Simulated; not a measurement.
# MgO (Fm-3m):H_i (bond centre, by O), thermodynamic levels from a 32-atom cell, part 2 of 2

Aim: at which Fermi levels does H_i (bond centre, by O) in MgO (Fm-3m) change its charge? The model is a cell of 32 host atoms with 1 H put in.

Place-levels on LDA runs: charge-transition levels and formation energies with image-charge correction and potential alignment at the atomic sites; PAW set soft_1.

So far. Step 6 (Placing the levels, LDA, k-mesh 1x1x1 quarter point): Under LDA the gap is 5.03 eV, (+1/0) 5.03 (with band filling), (0/−1) 2.72 (with band filling) eV; the steps are inverted, so the lowest state changes at (+1/−1) 3.87 eV; the stage before (LDA, at other k-points) gave a gap of 5.03 eV and levels within 0.50 eV of these.

### Step 8. Placing the levels, LDA, k-mesh 2x2x2 Gamma

The energy is taken again at a 2×2×2 Γ-centred mesh, on the same structure.

File qm1.s3/input.yaml:

```yaml
crystal:
  checkpoint: "../qm1.relax.run"
  host: checkpoint
total_charge: -1
basis:
  ecutwfc: 420
  xc_grid: 2
hamiltonian:
  xc: lda
  pseudopotentials: { kind: paw, paw: { folder: soft_1 }, xc_functional: pbe }
kpoints:
  mp_grid: { grid: [2, 2, 2] }
scf:
  occupations: { method: fermi_dirac, width: 0.01 }
  max_iter: 100
output:
  forces: true
  eigenvalues: true
  charged_corrections:
    epsilon: 3.24
    static_epsilon: 10.37
    defect_position: [0.375, 0.375, 0.5]
checkpoint:
  write: "../qm1.s3.run"
  compress: false
  write_wavefunctions: false
  write_every: 100000
```

Wall time 2.4 s (8 threads of Intel Xeon at 2.80GHz (Skylake/Cascade Lake), shared host); peak memory 1 GiB; 15 s of CPU time.

File levels.s3.yaml:

```yaml
host:
  run: host.s3.run
  levels_from: { run: edges.s3.run }
states: [qm1.s3.run, q0_M1.s3.run, qp1.s3.run]
geometry_from:
  qm1.s3.run: qm1.relax.run
  q0_M1.s3.run: q0_M1.relax.run
  qp1.s3.run: qp1.relax.run
chemical_potentials:
  H:
    energy: -15.478537
    dataset: "<sha256 of the dataset>"
```

On the command line:

```console
> dft place-levels levels.s3.yaml -- --threads 8 --pin off --max-ram 15073MiB
```

The job ended after 0.21 s (8 threads).

Under LDA the gap is 5.03 eV, (+1/0) 5.03 (with band filling), (0/−1) 2.70 (with band filling) eV; the steps are inverted, so the lowest state changes at (+1/−1) 3.87 eV; the stage before (LDA, at other k-points) gave a gap of 5.03 eV and levels within 0.00 eV of these.

### Step 9. Placing the levels, LDA, k-mesh 3x3x3 Gamma

The energy is taken again at a 3×3×3 Γ-centred mesh, on the same structure.

qm1.s4/input.yaml, as its differences from qm1.s3/input.yaml of step 8:

```diff
@@ -11,3 +11,3 @@
 kpoints:
-  mp_grid: { grid: [2, 2, 2] }
+  mp_grid: { grid: [3, 3, 3] }
 scf:
@@ -23,3 +23,3 @@
 checkpoint:
-  write: "../qm1.s3.run"
+  write: "../qm1.s4.run"
   compress: false
```

The job ended after 5 s (8 threads; peak memory 1.5 GiB).

File levels.s4.yaml:

```yaml
host:
  run: host.s4.run
  levels_from: { run: edges.s4.run }
states: [qm1.s4.run, q0_M1.s4.run, qp1.s4.run]
geometry_from:
  qm1.s4.run: qm1.relax.run
  q0_M1.s4.run: q0_M1.relax.run
  qp1.s4.run: qp1.relax.run
chemical_potentials:
  H:
    energy: -15.478537
    dataset: "<sha256 of the dataset>"
```

On the command line:

```console
> dft place-levels levels.s4.yaml -- --threads 8 --pin off --max-ram 15073MiB
```

Wall time 0.22 s (8 threads).

Under LDA the gap is 5.03 eV, (+1/0) 5.03 (with band filling), (0/−1) 2.71 (with band filling) eV; the steps are inverted, so the lowest state changes at (+1/−1) 3.87 eV; the stage before (LDA, at other k-points) gave a gap of 5.03 eV and levels within 0.01 eV of these.

### Step 10. Side by side

Levels between neighbouring charges, in eV above each run's own valence top:

```csv
,gap (eV),(+1/0),(0/−1),CPU time a state at this stage (restarts are quicker than cold starts)
"LDA, 2×2×2 shifted mesh",5.03,5.03,2.72,32 s
k-mesh 1x1x1 Gamma,5.03,4.53,2.94,8.3 s
k-mesh 1x1x1 quarter point,5.03,5.03,2.72,14 s
k-mesh 1x1x1 zone corner,5.03,5.03,2.70,8.5 s
k-mesh 2x2x2 Gamma,5.03,5.03,2.70,23 s
k-mesh 3x3x3 Gamma,5.03,5.03,2.71,66 s
```

Cost of the single points in the series (mean over the states), on Intel Xeon at 2.80GHz (Skylake/Cascade Lake), shared host:

```csv
setting,threads,wall time,peak memory (GiB),SCF cycles,plane waves
k-mesh 1x1x1 Gamma,8,1.7 s,0.59,10,5481
k-mesh 1x1x1 quarter point,8,2.5 s,0.80,9,5481
k-mesh 1x1x1 zone corner,8,1.7 s,0.70,10,5481
k-mesh 2x2x2 Gamma,8,3.4 s,1.7,9,5481
k-mesh 3x3x3 Gamma,8,8.9 s,2.0,10,5481
```

### Step 11. Outcome

* gap of the host: 5.03 eV (LDA)
* level (plus 1/0): 5.03 eV above the valence top, at the conduction bottom, not a change between lowest states (5.65 eV above the valence top without the band-filling term)
* level (0/minus 1): 2.72 eV above the valence top, not a change between lowest states (2.10 eV above the valence top without the band-filling term)
* level (plus 1/minus 1): 3.87 eV above the valence top
* lowest of the charges placed, just above the valence top (0.02 eV): +1
* lowest of the charges placed, just below the conduction bottom (0.02 eV): −1
* lowest formation energy at mid-gap of the charges run, Mg-rich: 1.85 eV
* lowest formation energy at mid-gap of the charges run, O-rich: 1.85 eV

**Reading.** Of the charges placed (−1, 0 and +1), the lowest changes at 3.87 eV (+1/−1) above the valence top, in a gap of 5.03 eV. (+1/−1) passes over charge 0, which lies 1.16 eV above the two there; a lower structure or spin state of it, if missed, would change that. Charges above +1 and below −1 were not placed, so these runs say nothing of levels that involve them. States placed: +1 at 0 μB; 0 at 1 μB; −1 at 0 μB. Other spin states or structures, where not listed, weren't placed. The program finds carriers beyond a band edge of the host and adds a band-filling term at charge 0 (-0.62 eV); steps to such a charge show no bound level, and a defect level inside a band would be read the same way. Against the last setting (k-mesh 3x3x3 Gamma) the levels differ by up to 0.50 eV at k-mesh 1x1x1 Gamma, 0.01 eV at k-mesh 1x1x1 quarter point, 0.01 eV at k-mesh 1x1x1 zone corner, 0.01 eV at k-mesh 2x2x2 Gamma; coarse members of the series are not the defect's levels. At charge −1, 0 and +1 the atom put in ends up to 1.4 Å from its starting place, so the name tells the start alone and the levels can join different sites. H is taken at its element; compounds, which aren't counted here, bound the chemical potentials and would shift these formation energies. Going from the zone centre alone to a 2×2×2 shifted mesh moves formation energies against the elements by up to 0.50 eV; band-filling terms, which differ between samplings, are in these energies. The program doubts the alignment of potentials for at least one state, a sign that the cell is small. Keep in mind: the images are only 7.2 Å apart; LDA makes the gap too small and tends to spread out bound carriers; where a gas molecule sets a chemical potential or the host's formation energy, its binding is uncorrected; force components of up to 1.29 eV/Å remain in a run at the final settings.

Computed beside measured:

| quantity | measured | LDA |
| --- | --- | --- |
| band gap (least gap of the host) (eV) | 7.83 | 5.03 (-2.80 eV) |

Measured values from arxiv:0908.1581 (2009).

Verdict: The band gap is off by -2.80 eV: a clear miss. Local and semilocal functionals usually give gaps below the measured ones. Zero-point and thermal motion shift the measured gap.

[Logs are printed without paths, hosts, clocks, repeated set-up lines and the standing remarks that a program may print on its own settings, such as how far it seeks lower states.]

[Hosts, paths, dates, database ids (printed as entryN), source tags and the programs' standing remarks are cut or masked in the printed files.]

[Where a table of states has a column of steps, it counts the stored structures, which are thinned; the runs took as many ionic steps or more.]

[A defect's name tells the site on which it was built; relaxed atoms can leave that site.]

[For some hosts the program warned that the k-mesh of the response run may be too coarse for force constants and the static dielectric constant; such warnings are not shown here.]
